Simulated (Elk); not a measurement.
# BaO: what the settings do to the optical spectrum

Settings are changed, step by step, from a base run on BaO. The cell comes from an older database entry, whose edges can differ from later determinations, mostly by under a per cent.

Main program and level: Elk 11.2.3 (patched build); DFT, PBE, all-electron APW+lo, Dirac cores, scalar-relativistic bands, independent-particle optical response without local fields.

Report form: the programs' logs are mostly left out.

The database entry behind the starting cell differs from later determinations by our own check (about 0.7 % short), so it need not match the best structure at ambient conditions.

## 1. The structure

Symmetry: Fm-3m, No. 225, cubic system. Conventional cell: a = 5.500 Å, b = 5.500 Å, c = 5.500 Å, α = 90.00°, β = 90.00°, γ = 90.00°. Ba has 6 O at 2.75 Å nearest. O has 6 Ba at 2.75 Å nearest. Farther neighbours and most contacts between anions are not listed.

## 2. Ground state

First the ground state: is it a metal or has it a gap?

This step: DFT, PBE, all-electron APW+lo, Dirac cores, scalar-relativistic bands, ground state (Elk 11.2.3 (patched build)).

Contents of elk.in:

```
tasks
  0
  120

xctype
  20

nempty
  14

lorbcnd
  .true.

rgkmax
  7.0

swidth
  0.0018375

maxscl
  100

epsengy
  1e-05

sppath
  './'

avec
  0.000000000000 5.196746842721 5.196746842721
  5.196746842721 0.000000000000 5.196746842721
  5.196746842721 5.196746842721 0.000000000000

atoms
  2
  'Ba.in'
  1
  0.000000000000 0.000000000000 0.000000000000   0.000 0.000 0.000
  'O.in'
  1
  0.500000000000 0.500000000000 0.500000000000   0.000 0.000 0.000

ngridk
  11 11 11
```

Launch:

```bash
$ OMP_NUM_THREADS=4 elk
```

Run time: 12 s. Hardware: 4 threads of Arm Neoverse V2, shared host; peak memory 0.12 GiB; 35 s of CPU time.

Read-outs, printed or worked out from the files:

```
total energy           : -8215 Ha
Fermi energy           : 7.225 eV
DOS at the Fermi level : 2.21e-9 states/eV/cell
gap on the k-mesh      : 2.045 eV
direct gap on the mesh : 2.141 eV
```

There is a gap, 2.05 eV on this mesh (points off the mesh can give less), so no carriers' term is needed.

## 3. Independent particles

The spectrum is a sum over vertical transitions between filled and empty bands at the fixed density, so many empty bands are needed.

This step: DFT, PBE, all-electron APW+lo, Dirac cores, scalar-relativistic bands, independent-particle optical response without local fields (Elk 11.2.3 (patched build)).

elk.in, as its differences from that of step 2:

```diff
@@ -1,4 +1,6 @@
 tasks
-  0
-  120
+  121
+
+optcomp
+  1 1
 
@@ -17,9 +19,7 @@
 swidth
-  0.0018375
+  0.0036749
 
-maxscl
-  100
-
-epsengy
-  1e-05
+wplot
+  400 100 0
+  0.0 0.80849
```

Launch:

```bash
$ OMP_NUM_THREADS=4 elk
```

Wall time 2 s (4 threads); peak memory 0.03 GiB; 8 s of CPU time.

Read-outs, printed or worked out from the files:

```
electronic dielectric constant ε∞, mean over x, y and z (by symmetry where fewer were run) : 4.301
main peak of Im epsilon, first axis                                                        : 7.977 eV
```

The Im ε, E ∥ x has structure finer than the step of the table below, so its rows give means over 0.5 eV, whole bins alone (the curve runs from 0 to 21.9 eV). Peaks (eV: height): 6.77: 5.43, 7.98: 6.42, 8.53: 5.08, 14.74: 3.01, 16.45: 3.39, 18.48: 3.43, 20.13: 2.54.

Values under the direct gap are tails of Lorentzian lines. Table of Im ε, E ∥ x by photon energy; means over each step:

```tsv
photon energy (eV)	Im ε, E ∥ x
0.5	0.00794
1.0	0.0177
1.5	0.0337
2.0	0.101
2.5	0.540
3.0	0.728
3.5	0.802
4.0	1.05
4.5	1.27
5.0	1.71
5.5	2.28
6.0	3.13
6.5	4.45
7.0	4.51
7.5	5.46
8.0	5.62
8.5	4.43
9.0	3.87
9.5	2.80
10.0	2.06
10.5	1.79
11.0	1.86
11.5	1.42
12.0	0.966
12.5	0.822
13.0	1.27
13.5	1.82
14.0	2.54
14.5	2.95
15.0	2.83
15.5	2.63
16.0	2.10
16.5	2.91
17.0	2.42
17.5	2.35
18.0	2.74
18.5	3.16
19.0	2.33
19.5	1.79
20.0	2.15
20.5	1.74
21.0	1.49
21.5	1.57
```

## 4. RPA with local fields

The induced potential is part of this response.

This step: DFT, PBE, all-electron APW+lo, Dirac cores, scalar-relativistic bands, RPA, optical limit (Elk 11.2.3 (patched build)).

elk.in, as its differences from that of step 3:

```diff
@@ -1,3 +1,9 @@
 tasks
-  121
+  320
+
+fxctype
+  1
+
+gmaxrf
+  2.2
```

Launch:

```bash
$ OMP_NUM_THREADS=4 elk
```

It took 6.8 min on 4 threads; peak memory 0.1 GiB; 24 min of CPU time.

This step gave:

```
electronic dielectric constant ε∞, mean over x, y and z (by symmetry where fewer were run) : 3.879
main peak of Im epsilon, first axis                                                        : 7.984 eV
```

The runs together. Table of Im ε by photon energy; read off at these points:

```tsv
photon energy (eV)	base run	RPA with local fields
0.00	0	-
0.50	0.00787	0.00708
1.00	0.0175	0.0157
1.50	0.0328	0.0296
2.00	0.0802	0.0726
2.50	0.449	0.402
3.00	0.598	0.537
3.50	0.834	0.762
4.00	1.29	1.18
4.50	1.11	0.965
5.00	1.54	1.38
5.50	2.20	1.99
6.00	3.64	3.23
6.50	4.54	4.08
6.77	5.40	4.96
7.00	4.19	3.80
7.50	5.42	4.88
7.65	6.24	5.83
8.00	6.26	5.97
8.50	5.05	4.72
9.00	3.88	3.55
9.50	2.69	2.55
10.00	1.80	1.71
10.50	1.87	1.76
11.00	1.95	1.78
11.50	1.46	1.41
12.00	0.908	0.882
12.50	0.789	0.836
13.00	1.22	1.11
13.50	1.78	1.06
14.00	2.54	1.53
14.50	2.89	1.42
15.00	2.74	1.77
15.50	2.59	1.35
16.00	1.89	1.16
16.50	3.29	1.41
17.00	2.48	1.15
17.50	2.16	1.20
18.00	2.49	1.22
18.50	3.43	1.46
19.00	2.53	1.47
19.50	1.83	1.05
20.00	2.23	0.882
20.50	1.77	1.50
21.00	1.48	1.45
21.50	1.53	1.53
```

ε∞ goes from 4.30 to 3.88 and the main peak stays at 7.98 eV, at 30 times the base run's time with the bands' step included (this step alone took 6.8 min, against 2 s).

The most distinct maxima of the Im ε (base run) lie at 6.77, 7.98, 8.53, 16.45 and 18.48 eV, the highest at 7.98 eV. 

## 5. ALDA kernel

ALDA on top of RPA lets exchange and correlation respond too.

This step: DFT, PBE, all-electron APW+lo, Dirac cores, scalar-relativistic bands, linear-response TDDFT with the ALDA kernel, optical limit (Elk 11.2.3 (patched build)).

elk.in, as its differences from that of step 4:

```diff
@@ -4,3 +4,3 @@
 fxctype
-  1
+  3
```

Launch:

```bash
$ OMP_NUM_THREADS=4 elk
```

The job ended after 7 min (4 threads; peak memory 0.09 GiB).

This step gave:

* electronic dielectric constant ε∞, mean over x, y and z (by symmetry where fewer were run): 4.024
* main peak of Im epsilon, first axis: 7.978 eV

The Im ε has structure finer than the step of the table below, so its rows give means over 1 eV, whole bins alone (the curve runs from 0.0550 to 21.9 eV). Peaks (eV: height): RPA with local fields 6.8: 4.97, 8.0: 6.07, 8.5: 4.79, 15.0: 1.78; ALDA kernel 4.7: 2.22, 6.8: 5.32, 8.0: 5.88, 8.5: 4.57, 15.0: 2.06, 20.6: 2.06.

The runs together. The Im ε by photon energy; means over each step:

```tsv
photon energy (eV)	RPA with local fields	ALDA kernel
1	0.0166	0.0181
2	0.132	0.145
3	0.701	0.781
4	0.834	0.947
5	1.66	1.90
6	2.80	3.16
7	4.24	4.47
8	5.08	4.92
9	3.59	3.47
10	1.99	1.95
11	1.63	1.63
12	0.992	0.964
13	1.08	1.08
14	1.40	1.65
15	1.55	1.85
16	1.30	1.51
17	1.32	1.40
18	1.22	1.29
19	1.34	1.49
20	1.07	1.35
21	1.49	1.79
```

Against “RPA with local fields”: ε∞ goes from 3.88 to 4.02 and the main peak stays at 7.98 eV, at about the same cost with the bands' step included (this step alone took 7 min, against 6.8 min).

## 6. Runs side by side

Times include the step that made the bands; memory is that of the last step alone.

Times are for 4 threads of Arm Neoverse V2, shared host. The series side by side:

```tsv
no.	run	electronic dielectric constant ε∞, mean over x, y and z (by symmetry where fewer were run)	main peak of Im epsilon, first axis (eV)	time	memory (GiB)
1	independent particles	4.301	7.977	14 s	0.03
2	RPA with local fields	3.879	7.984	7 min	0.1
3	ALDA kernel	4.024	7.978	7.2 min	0.09
```

## 7. Outcome

```json
{
  "electronic dielectric constant ε∞, mean over x, y and z (by symmetry where fewer were run) (independent particles)": "4.30",
  "main peak of Im epsilon, first axis": "7.98 eV"
}
```

In words: ε∞ moves most in “RPA with local fields” (-10 %) and “ALDA kernel, local fields included” (-6 %). On the mesh the gap is 2.05 eV and the least direct gap 2.14 eV, so on this mesh the band edges lie at different points. Across the runs of step 6 the electronic dielectric constant ε∞, mean over x, y and z (by symmetry where fewer were run) runs from 3.88 (RPA with local fields) to 4.30 (independent particles), while the wall time spans a factor of 31. In the base spectrum excitons and phonon-assisted transitions are missing, and so are local fields; PBE gaps are as a rule too small, which pulls the onset down and ε∞ up. Spin-orbit coupling is left out although heavy atoms are present. The sum runs over mesh points, so small or evenly spaced maxima can still be ripples of the mesh.

[Machine, clock and banner lines and Python warnings are left out of the logs.]

[Logs are printed without paths, hosts, clocks, repeated set-up lines and the standing remarks that a program may print on its own settings, such as how far it seeks lower states.]

[Hosts, paths, dates, database ids (printed as entryN), source tags and the programs' standing remarks are cut or masked in the printed files.]
